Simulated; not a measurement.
**EuMg2Sb2: easy axis and its convergence**

Wanted: the anisotropy energy of EuMg2Sb2 on more than one mesh.

Calculated with an electronic-structure code; LDA with U = 6 eV on Eu f; plane-wave spin-polarised DFT, collinear, default PAW files, self-consistent single point.

## (1) The structure

The structure is trigonal, space group P-3m1 (No. 164). Conventional cell: a = 4.695 Å, b = 4.695 Å, c = 7.724 Å, α = 90.00°, β = 90.00°, γ = 120.00°. Nearest to Eu lie 6 Sb at 3.34 Å. Mg has 4 Sb at 2.86 to 2.92 Å nearest. Nearest to Sb lie 4 Mg at 2.86 to 2.92 Å and 3 Eu at 3.34 Å. Farther neighbours are not listed.

## (2) Self-consistent state

The anisotropy is taken about the ferromagnetic state from the start «ferro +», the lowest with moments of 2 typed orders that finished; other orders were not tried. Wavevectors q are in fractions of the reciprocal vectors of the smallest cell of the crystal, not of the conventional one.

File input.yaml:

```yaml
crystal:
  lattice:
    - [4.695, 0.0, 0.0]
    - [-2.3475, 4.0659892708, 0.0]
    - [0.0, 0.0, 7.724]
  atoms:
    - { symbol: Eu, position: [0.0, 0.0, 0.0], spin: 7.0 }
    - { symbol: Mg, position: [0.3333333333, 0.6666666667, 0.6308] }
    - { symbol: Mg, position: [0.6666666667, 0.3333333333, 0.3692] }
    - { symbol: Sb, position: [0.6666666667, 0.3333333333, 0.7471] }
    - { symbol: Sb, position: [0.3333333333, 0.6666666667, 0.2529] }
magnetization:
  spin_polarized: true
kpoints:
  mp_grid: { grid: [8, 8, 6] }
hamiltonian:
  xc: lda
  hubbard: { sites: [{ species: Eu, l: f, u_eff: 6.0 }] }
scf:
  occupations: { method: fermi_dirac, width: 0.15 }
  lower_state_search: "off"
checkpoint:
  write: ground.run
  compress: false
  write_wavefunctions: false
  write_every: 100000
output:
  write_density: true
  write_potential: true
  elf: true
  volumetric_format: npy
```

Launch:

```console
> dft run input.yaml --threads 4 --pin off --max-ram 8192MiB --backend cpu --events-out ev --progress --plain --runs-dir out
```

Numbers of over 12 decimals in the logs are rounded to 6 here.

Log:

```text
Eu: projections on atomic orbitals take those of the free atom [Kr 4d10] 4f7 5s2 5p6 5d0 6s2, of charge +0.00 (hamiltonian.pseudopotentials.projection_atoms); the dataset's partial waves leave at most 1.0e-3 of an orbital's norm unspanned inside its sphere
Mg: projections on atomic orbitals take those of the free atom [He] 2s2 2p6 3s2, of charge +0.00 (hamiltonian.pseudopotentials.projection_atoms); the dataset's partial waves leave at most 2.0e-8 of an orbital's norm unspanned inside its sphere
Sb: projections on atomic orbitals take those of the free atom [Kr] 4d10 5s2 5p3, of charge +0.00 (hamiltonian.pseudopotentials.projection_atoms); the dataset's partial waves leave at most 3.6e-6 of an orbital's norm unspanned inside its sphere
band count auto-derived: 46, from the close of a first SCF at 45 (N_el = 67.0; filled up to band 34; 45 by the electrons, moments and atoms)
Engine: dft, aarch64-unknown-linux-gnu
Pseudopotentials: kind: paw
Pseudopotential: Eu, paw, valence charge 17, recommended cutoff 420 eV (normal), Eu.paw
Pseudopotential: Mg, paw, valence charge 10, recommended cutoff 420 eV (normal), Mg.paw
Pseudopotential: Sb, paw, valence charge 15, recommended cutoff 420 eV (normal), Sb.paw
Functional definition: SPW92
  exchange = slater_x
  correlation = pw_c
Crystal: 5 atoms, lattice volume = 147.450 Å³
Basis set: ecut = 420 eV, 2875 PW (Γ)
Bands: 45, of which v1, the nominal top of the filled ones, is band 34 counted from 1 (33 counted from 0)
Symmetry: 12 space group operations
Space group: P-3m1 (ITA 164), of the structure as read, at distance tolerance 5.3e-5 Å
Magnetic group: BNS 164.85 (UNI 1315), of the structure as read, at distance tolerance 5.3e-5 Å
k-points: 50 of 384
Non-local potential: Eu, projectors of the file, l = 0: 3, l = 1: 2, l = 2: 2, l = 3: 3
Non-local potential: Mg, projectors of the file, l = 0: 3, l = 1: 2, l = 2: 1
Non-local potential: Sb, projectors of the file, l = 0: 2, l = 1: 2, l = 2: 2, l = 3: 2
PAW form: soft (Blöchl's): semilocal exchange-correlation on the pseudo side does not see the compensation charge
PAW frozen core: Eu, regenerated for the run's functional, and the local potential with it (the file was generated under x = pbe(κ = 0.804, μ = 0.219515), c = pbe(β = 0.066725))
PAW frozen core: Mg, regenerated for the run's functional, and the local potential with it (the file was generated under x = pbe(κ = 0.804, μ = 0.219515), c = pbe(β = 0.066725))
PAW frozen core: Sb, regenerated for the run's functional, and the local potential with it (the file was generated under x = pbe(κ = 0.804, μ = 0.219515), c = pbe(β = 0.066725))
PAW one-centre angular grid: Eu, 590 points (default); XC on 64 Gauss nodes
PAW one-centre angular grid: Mg, 110 points (default); XC on 64 Gauss nodes
PAW one-centre angular grid: Sb, 590 points (default); XC on 64 Gauss nodes
Initial density: superposition of atomic densities (chi_scale 0.1, normalization cell)
Starting moments: Σ|m| = 7 μB on 1 of 5 sites
Initial wavefunctions: pseudopotential atomic-orbital guess
Functional: x = slater, c = lda
SCF iter   1: F=—  HF=-25043.381668 eV  |F-HF|=—  |Δ(HF+E_count)|=         —  Δρ=1.71e-1 (↑1.71e-1 ↓1.27e-1)  dr2=5.48e0  dr2_m=2.99e1  M=7.016 μB ∫|m|=7.525 μB  β_m=1.00  ethr=3.10e-3  ⟨swp⟩=6.6  Hψ=16653  notcnv=0
preconditioner: auto → Resta (q_TF=auto, 2.392 Å⁻¹)  ε∞=4.8  [insulator: Δε(μ)=0.508 eV  Ē_g=7.545 eV  σ=0.150 eV  W_gap=0.69  n_scr=34 (ndim 8)  ℏωp=14.7 eV  f_vac=0.007  D(μ)=0.15/eV (n_scr^D=0)  ε∞_Penn≈4.8]
spin=Collinear: Resta preconditioning applied to the charge; magnetization (m = ρ↑ − ρ↓) channel mixes plain (no charge-response kernel on spin).
[...]
E_paw        = -15592.963305  (= ΣΔE_a)
  E_vpaw       = -1288.732882  (= ΣTr[D̂ρ^β])
  E_aug_tail   = -0.000006  (compensation charges beyond the density's cutoff)
  E_ewald      = -6013.720419
  E_core_change = 2.553494  (= ΣΔE_core)
  E_smearing   = -0.012300  (= −TS)
  E_closure    = 0.000000  (closes the sum)
  Σ components = -25044.135500   (vs F -25044.135500, Δ=0.00e0)
--- Band table (eV; the first three rows and the last of 100) ---
  k-point 0 ↑: bands = [... 30 lower, 5.5702, 5.6225, 6.2958, 6.2958, 7.6178, 7.6178, 7.6889, 9.0052, ... 7 higher]
  k-point 1 ↑: bands = [... 30 lower, 5.5707, 5.6225, 6.3471, 6.3471, 7.0728, 7.5036, 7.5036, 8.9734, ... 7 higher]
  k-point 2 ↑: bands = [... 30 lower, 5.5717, 5.6225, 6.2044, 6.4775, 6.4775, 7.2640, 7.2640, 8.9067, ... 7 higher]
  k-point 49 ↓: bands = [... 30 lower, 9.4561, 9.7314, 10.7881, 11.2699, 11.7776, 11.8390, 12.3699, 13.0276, ... 7 higher]
Bands: 46, of which v1, the nominal top of the filled ones, is band 34 counted from 1 (33 counted from 0)
Initial density: handed on by an earlier stage of this run
Starting moments: Σ|m| = 7 μB on 1 of 5 sites; this step starts from the density that it was given
iter 1 solved again at ethr=9.73e-7 eV; its pass at ethr=3.10e-3 eV (dr2=6.52e-4 eV) is discarded
SCF iter   1: F=—  HF=-25044.135499 eV  |F-HF|=—  |Δ(HF+E_count)|=         —  Δρ=5.01e-6 (↑5.01e-6 ↓3.13e-6)  dr2=1.07e-8  dr2_m=2.12e-8  M=7.002 μB ∫|m|=7.188 μB  β_m=0.30  ethr=9.73e-7  ⟨swp⟩=3.3  Hψ=31411  notcnv=0
eigensolver tolerance schedule: the retry pair's looser diagonalisation over-reported the residual by 60806.01 of it (diagonalisation noise at an unbounded share of the residual, at the tolerance the schedule requests for it); recorded, not acted on — ethr = c·dr2/N_el stays at c = 1.0e-1
preconditioner: auto → Resta (q_TF=auto, 2.392 Å⁻¹)  ε∞=4.5  [insulator: Δε(μ)=0.458 eV  Ē_g=7.804 eV  σ=0.150 eV  W_gap=0.64  n_scr=34 (ndim 8)  ℏωp=14.7 eV  f_vac=0.027  D(μ)=0.11/eV (n_scr^D=0)  ε∞_Penn≈4.5]
spin=Collinear: Resta preconditioning applied to the charge; magnetization (m = ρ↑ − ρ↓) channel mixes plain (no charge-response kernel on spin).
SCF iter   2: F=—  HF=-25044.135500 eV  |F-HF|=—  |Δ(HF+E_count)|=   5.24e-7  Δρ=2.65e-6 (↑2.65e-6 ↓2.52e-6)  dr2=1.44e-9  dr2_m=8.81e-9  M=7.002 μB ∫|m|=7.188 μB  β_m=0.43  ethr=1.60e-11  ⟨swp⟩=11.1  Hψ=23877  notcnv=0
SCF iter   3: F=-25044.135500 eV  HF=-25044.135500 eV  |F-HF|=2.59e-9  |Δ(HF+E_count)|=   6.17e-9  Δρ=1.60e-6 (↑1.60e-6 ↓1.43e-6)  dr2=5.45e-10  dr2_m=3.03e-9  M=7.002 μB ∫|m|=7.188 μB  ethr=2.14e-12  ⟨swp⟩=1.2  Hψ=12390  notcnv=0
SCF 2 converged in 3 iterations: F = -25044.135500 eV  dr2 = 5.45e-10
SCF converged after 19 iterations (16 of them on 45 bands)
Magnetization: 7.0023 μB (37.0012 up, 29.9988 down)
Absolute magnetization: 7.1885 μB (∫|ρ↑−ρ↓|, with the PAW one-centre terms)
Spin contamination: 0.0173 ħ² per cell (⟨S²⟩ above its minimum at these occupations)
Per-site moments (μB) at R_I (Å): [(6.936231, 1.378234), (-0.00707546, 1.177947), (-0.00707546, 1.177947), (-0.021276, 1.177947), (-0.021276, 1.177947)]
Free energy (F): -25044.135500 eV
Harris-Foulkes:  -25044.135500 eV  (|F-HF|=2.59e-9)
Internal energy: -25044.123200 eV  (E = F + TS)
E sigma→0 (E₀):  -25044.129350 eV
Entropy (-TS):   -0.012300 eV (-2.460 meV/atom)
Fermi energy:    7.877737 eV
--- Per-component energies (eV) ---
  E_band       = -1124.543393
  E_kinetic    = 920.246476
  E_local      = -8856.035036  (includes V_loc(G=0)·N_el)
  E_nonlocal   = 1415.717146
  E_hartree    = 3587.935377
  E_xc         = -507.933462
  E_vxc        = -470.785978  (∫ρ·V_xc dr)
  E_hubbard    = 0.076607  (on-site DFT+U / exact-exchange correction)
  E_vhub       = -20.823785  (the Hubbard potential's part of the band-sum identity)
  E_paw        = -15592.963377  (= ΣΔE_a)
  E_vpaw       = -1288.733058  (= ΣTr[D̂ρ^β])
  E_aug_tail   = -0.000006  (compensation charges beyond the density's cutoff)
  E_ewald      = -6013.720419
  E_core_change = 2.553494  (= ΣΔE_core)
  E_smearing   = -0.012300  (= −TS)
  E_closure    = -0.000000  (closes the sum)
  Σ components = -25044.135500   (vs F -25044.135500, Δ=0.00e0)
--- Band table (eV; the first three rows and the last of 100) ---
  k-point 0 ↑: bands = [... 30 lower, 5.5701, 5.6224, 6.2958, 6.2958, 7.6178, 7.6178, 7.6889, 9.0052, ... 8 higher]
  k-point 1 ↑: bands = [... 30 lower, 5.5706, 5.6224, 6.3471, 6.3471, 7.0728, 7.5036, 7.5036, 8.9734, ... 8 higher]
  k-point 2 ↑: bands = [... 30 lower, 5.5716, 5.6224, 6.2043, 6.4775, 6.4775, 7.2640, 7.2640, 8.9067, ... 8 higher]
  k-point 49 ↓: bands = [... 30 lower, 9.4561, 9.7314, 10.7881, 11.2699, 11.7776, 11.8390, 12.3699, 13.0276, ... 8 higher]
Occupation matrices written to <dir>
```

Wall time 31 s (4 threads of Arm Neoverse V1, shared host); peak memory 0.89 GiB; 1.9 min of CPU time.

Site moment by atom:

| atom | site moment (μB) |
| --- | --- |
| Eu1 | 6.94 |
| Mg2 | -0.01 |
| Mg3 | -0.01 |
| Sb4 | -0.02 |
| Sb5 | -0.02 |

## (3) Anisotropy on a 10×10×6 mesh

Without spin–orbit coupling the computed energy does not depend on the moments' direction. This run adds it in second variation and turns the moments along several directions.

input.yaml, the sections that differ from step 2:

```yaml
crystal:
  lattice:
    - [4.695, 0.0, 0.0]
    - [-2.3475, 4.0659892708, 0.0]
    - [0.0, 0.0, 7.724]
  atoms:
    - { symbol: Eu, position: [0.0, 0.0, 0.0], spin: 6.9 }
    - { symbol: Mg, position: [0.3333333333, 0.6666666667, 0.6308] }
    - { symbol: Mg, position: [0.6666666667, 0.3333333333, 0.3692] }
    - { symbol: Sb, position: [0.6666666667, 0.3333333333, 0.7471] }
    - { symbol: Sb, position: [0.3333333333, 0.6666666667, 0.2529] }
output:
  eigenstates:
    nscf_kmesh: { grid: [10, 10, 6] }
    top_band: c102
    magnetocrystalline_anisotropy: {}
checkpoint:
  read: ground.run
# magnetization, kpoints, hamiltonian, scf: as in step 2
```

Log:

```text
Warning: checkpoint.read: spin seed differs: saved …, current …; the loaded state replaces the seed-built initial guess (but the starting_ns of a DFT+U solve that opens without the state's occupation matrices), so the run may converge into the producing seed's basin, or, where the symmetry group that follows from this deck's starting moments and starting_ns does not hold the saved magnetisation, lose that magnetisation at its first build. Where atoms have moved since the state was saved, this difference can also decide whether moments are moved with them. A self-consistent run of this deck without the state starts from its starting moments and, under a DFT+U term, its starting_ns
[...]
band count auto-derived: 46 (N_el = 67.0; filled up to band 34; 45 by the electrons, moments and atoms)
[...]
Crystal: 5 atoms, lattice volume = 147.450 Å³
Basis set: ecut = 420 eV, 2875 PW (Γ)
Bands: 46, of which v1, the nominal top of the filled ones, is band 34 counted from 1 (33 counted from 0)
[... 1 set-up line left out ...]
[...]
k-points: 50 of 384
[...]
Stability of the state it starts from, as read at its close in the collinear treatment: not read negative (Ritz values of 1 − χ₀K, real part plus size of imaginary part, from 0.93 to 1.2, by the mixing steps of its first SCF, on fewer bands, under the symmetry group of the SCF that read it); its run was given moments
[...]
SCF iter   3: F=-25044.135500 eV  HF=-25044.135500 eV  |F-HF|=4.58e-10  |Δ(HF+E_count)|=  4.87e-10  Δρ=8.34e-7 (↑7.91e-7 ↓8.34e-7)  dr2=5.64e-10  dr2_m=7.95e-10  M=7.002 μB ∫|m|=7.188 μB  ethr=1.85e-12  ⟨swp⟩=1.2  Hψ=10910  notcnv=0
SCF 1 converged in 3 iterations: F = -25044.135500 eV  dr2 = 5.64e-10
[...]
NSCF: frozen V_eff on 72 k-points
Magnetocrystalline anisotropy: 0 of 72 k-points coupled
Magnetocrystalline anisotropy: 54 of 72 k-points coupled
Magnetocrystalline anisotropy: 72 of 72 k-points coupled
WARN: output.eigenstates.magnetocrystalline_anisotropy: its error can be most of it. The directions' energies differ by 7.79e-5 eV, and taking the induced magnetisation to first order in the spin–orbit coupling leaves an estimated error of 2.27e-4 eV. Compare self-consistent runs with magnetization.spin_orbit
SCF converged after 3 iterations
Magnetization: 7.0023 μB (37.0012 up, 29.9988 down)
Absolute magnetization: 7.1885 μB (∫|ρ↑−ρ↓|, with the PAW one-centre terms)
[...]
Per-site moments (μB) at R_I (Å): [(6.936232, 1.378234), (-0.00707565, 1.177947), (-0.00707565, 1.177947), (-0.021276, 1.177947), (-0.021276, 1.177947)]
Free energy (F): -25044.135500 eV
[...]
Internal energy: -25044.123200 eV  (E = F + TS)
E sigma→0 (E₀):  -25044.129350 eV
Entropy (-TS):   -0.012300 eV (-2.460 meV/atom)
Fermi energy:    7.877738 eV
[...]
--- Band table (eV; the first three rows and the last of 100) ---
  k-point 0 ↑: bands = [... 30 lower, 5.5701, 5.6223, 6.2958, 6.2958, 7.6178, 7.6178, 7.6889, 9.0052, ... 8 higher]
  k-point 1 ↑: bands = [... 30 lower, 5.5705, 5.6224, 6.3471, 6.3471, 7.0728, 7.5036, 7.5036, 8.9734, ... 8 higher]
  k-point 2 ↑: bands = [... 30 lower, 5.5716, 5.6223, 6.2043, 6.4775, 6.4775, 7.2640, 7.2640, 8.9067, ... 8 higher]
  k-point 49 ↓: bands = [... 30 lower, 9.4561, 9.7314, 10.7881, 11.2699, 11.7776, 11.8390, 12.3699, 13.0276, ... 8 higher]
Occupation matrices written to <dir>
```

Elapsed: 76 s, on 4 threads; peak memory 1.8 GiB; 4.9 min of CPU time.

This step gave:

- free energy: -25044.1355 eV
- gap by band count: 0.4583 eV
- magnetization: 7.002 μB
- symmetry operations: 12
- final state: ferromagnetic
- electrons in the Hubbard shells: 6.992 electrons
- kernel scale: 1.007
- Goldstone residual: 0.01363
- uniaxial constants K1, K2: -0.07445, -0.003489 meV
- K1, K2 by tetrahedra: -0.08033, -0.001812 meV

Force theorem, second variation; meV a cell from the first direction. Anisotropy, by row:

| x | y | z | energy (meV) | energy tetrahedra (meV) | beyond first order (meV) | spread (meV) | spread tetrahedra (meV) | on atom Eu1 (meV) | on atom Mg2 (meV) | on atom Mg3 (meV) | on atom Sb4 (meV) | on atom Sb5 (meV) |
| --- | --- | --- | --- | --- | --- | --- | --- | --- | --- | --- | --- | --- |
| 0 | 0 | 1 | 0 | 0 | 0.2268 | 0 | 0 | 0 | 0 | 0 | 0 | 0 |
| 1 | 0 | 0 | -0.07794 | -0.08214 | 0.1709 | 0.03537 | 0.019 | -0.06214 | -1.28e-4 | -1.28e-4 | -0.007029 | -0.007029 |
| 0.866 | 0.5 | 0 | -0.07795 | -0.08214 | 0.1709 | 0.03518 | 0.01885 | -0.06214 | -1.28e-4 | -1.28e-4 | -0.007031 | -0.007031 |
| 0.7071 | 0 | 0.7071 | -0.0381 | -0.04062 | 0.1434 | 0.01909 | 0.01234 | -0.03028 | -5.69e-5 | -5.69e-5 | -0.003324 | -0.003324 |
| 0.6124 | 0.3535 | 0.7071 | -0.03904 | -0.04118 | 0.1428 | 0.0183 | 0.006339 | -0.03126 | -5.97e-5 | -5.97e-5 | -0.00346 | -0.00346 |

Energies count from the first direction. The columns «spread» are the scatter between sub-meshes. A cell here is the cell of the run, with 5 atoms. «Beyond first order» is the run's estimate of what its approximation leaves out. The last columns give the parts found on single atoms, which need not add up to the whole.

The directions spread over 0.0779 meV a cell, the easiest of those tried, (0.87, 0.50, 0.00), lying 90° from the conventional c axis. The largest of the run's measures of uncertainty (scatter between sub-meshes where computed, gap between the sums, terms beyond first order) is 0.227 meV.

## (4) Anisotropy on a 8×8×4 mesh

Differences of this size are sensitive to the sampling, so the pass is repeated on another mesh.

input.yaml, as its differences from that of step 3:

```diff
@@ -23,3 +23,3 @@
   eigenstates:
-    nscf_kmesh: { grid: [10, 10, 6] }
+    nscf_kmesh: { grid: [8, 8, 4] }
     top_band: c102
```

Log:

```text
[...]
Crystal: 5 atoms, lattice volume = 147.450 Å³
Basis set: ecut = 420 eV, 2875 PW (Γ)
Bands: 46, of which v1, the nominal top of the filled ones, is band 34 counted from 1 (33 counted from 0)
[... 1 set-up line left out ...]
[...]
k-points: 50 of 384
[...]
SCF iter   3: F=-25044.135500 eV  HF=-25044.135500 eV  |F-HF|=4.58e-10  |Δ(HF+E_count)|=  4.87e-10  Δρ=8.34e-7 (↑7.91e-7 ↓8.34e-7)  dr2=5.64e-10  dr2_m=7.95e-10  M=7.002 μB ∫|m|=7.188 μB  ethr=1.85e-12  ⟨swp⟩=1.2  Hψ=10910  notcnv=0
SCF 1 converged in 3 iterations: F = -25044.135500 eV  dr2 = 5.64e-10
[...]
Magnetocrystalline anisotropy: 0 of 35 k-points coupled
Magnetocrystalline anisotropy: 35 of 35 k-points coupled
[...]
SCF converged after 3 iterations
Magnetization: 7.0023 μB (37.0012 up, 29.9988 down)
Absolute magnetization: 7.1885 μB (∫|ρ↑−ρ↓|, with the PAW one-centre terms)
[...]
Per-site moments (μB) at R_I (Å): [(6.936232, 1.378234), (-0.00707565, 1.177947), (-0.00707565, 1.177947), (-0.021276, 1.177947), (-0.021276, 1.177947)]
Free energy (F): -25044.135500 eV
[...]
Internal energy: -25044.123200 eV  (E = F + TS)
E sigma→0 (E₀):  -25044.129350 eV
Entropy (-TS):   -0.012300 eV (-2.460 meV/atom)
Fermi energy:    7.877738 eV
[...]
--- Band table (eV; the first three rows and the last of 100) ---
  k-point 0 ↑: bands = [... 30 lower, 5.5701, 5.6223, 6.2958, 6.2958, 7.6178, 7.6178, 7.6889, 9.0052, ... 8 higher]
  k-point 1 ↑: bands = [... 30 lower, 5.5705, 5.6224, 6.3471, 6.3471, 7.0728, 7.5036, 7.5036, 8.9734, ... 8 higher]
  k-point 2 ↑: bands = [... 30 lower, 5.5716, 5.6223, 6.2043, 6.4775, 6.4775, 7.2640, 7.2640, 8.9067, ... 8 higher]
  k-point 49 ↓: bands = [... 30 lower, 9.4561, 9.7314, 10.7881, 11.2699, 11.7776, 11.8390, 12.3699, 13.0276, ... 8 higher]
Occupation matrices written to <dir>
```

Run time: 45 s. Hardware: 4 threads; peak memory 1.2 GiB; 2.9 min of CPU time.

Numbers from this step:

* free energy: -25044.1355 eV
* gap by band count: 0.4583 eV
* magnetization: 7.002 μB
* symmetry operations: 12
* final state: ferromagnetic
* electrons in the Hubbard shells: 6.992 electrons
* kernel scale: 1.007
* Goldstone residual: 0.01363
* uniaxial constants K1, K2: -0.06996, -0.003678 meV
* K1, K2 by tetrahedra: -0.07930, -0.001788 meV

Force theorem, second variation; meV a cell from the first direction. Anisotropy, by row:

| x | y | z | energy (meV) | energy tetrahedra (meV) | beyond first order (meV) | on atom Eu1 (meV) | on atom Mg2 (meV) | on atom Mg3 (meV) | on atom Sb4 (meV) | on atom Sb5 (meV) |
| --- | --- | --- | --- | --- | --- | --- | --- | --- | --- | --- |
| 0 | 0 | 1 | 0 | 0 | 0.221 | 0 | 0 | 0 | 0 | 0 |
| 1 | 0 | 0 | -0.07364 | -0.08109 | 0.1681 | -0.05934 | -1.26e-4 | -1.26e-4 | -0.00643 | -0.00643 |
| 0.866 | 0.5 | 0 | -0.07365 | -0.08108 | 0.1681 | -0.05935 | -1.26e-4 | -1.26e-4 | -0.006432 | -0.006432 |
| 0.7071 | 0 | 0.7071 | -0.0359 | -0.04009 | 0.1419 | -0.02883 | -5.60e-5 | -5.60e-5 | -0.003023 | -0.003023 |
| 0.6124 | 0.3535 | 0.7071 | -0.0369 | -0.04066 | 0.1411 | -0.02986 | -5.89e-5 | -5.89e-5 | -0.003163 | -0.003163 |

The directions spread over 0.0736 meV a cell, the easiest of those tried, (0.87, 0.50, 0.00), lying 90° from the conventional c axis. The largest of the run's measures of uncertainty (scatter between sub-meshes where computed, gap between the sums, terms beyond first order) is 0.221 meV.

## (5) The meshes together

| mesh | range of energies (meV a cell) | easiest, from c (°) | time |
| --- | --- | --- | --- |
| 8×8×4 | 0.0736 | 90 | 45 s |
| 10×10×6 | 0.0779 | 90 | 76 s |

## (6) Results

```json
{
  "spread of the directions' energies": "0.0779 meV a cell",
  "largest measure of uncertainty": "0.227 meV"
}
```

What this shows: The easy direction is not determined: the directions spread over 0.0779 meV a cell, while its error estimate, its scatter between sub-meshes or the gap between its two sums reaches 0.227 meV. Between the last two meshes the direction of the smeared sum stays and the size goes from 0.0736 to 0.0779 meV.

**Limits.** The dipole–dipole energy is not included. The cell is a database entry; whether it is the phase that this substance takes at low temperature was not checked, so the results belong to this structure alone. The program's own search for lower states was off in the run that this rests on. The 4f shell is half filled, so it carries no orbital moment to first order.

[Logs and program files are shortened in this print: banners, set-up blocks, solver, clock and traceback lines can be left out without a mark of their own.]

[Logs are printed without paths, hosts, clocks, repeated set-up lines and the standing remarks that a program may print on its own settings, such as how far it seeks lower states.]

[Hosts, paths, dates, database ids (printed as entryN), source tags and the programs' standing remarks are cut or masked in the printed files.]

[Where a cell is said to come from a database of computed structures, the database is the Materials Project.]
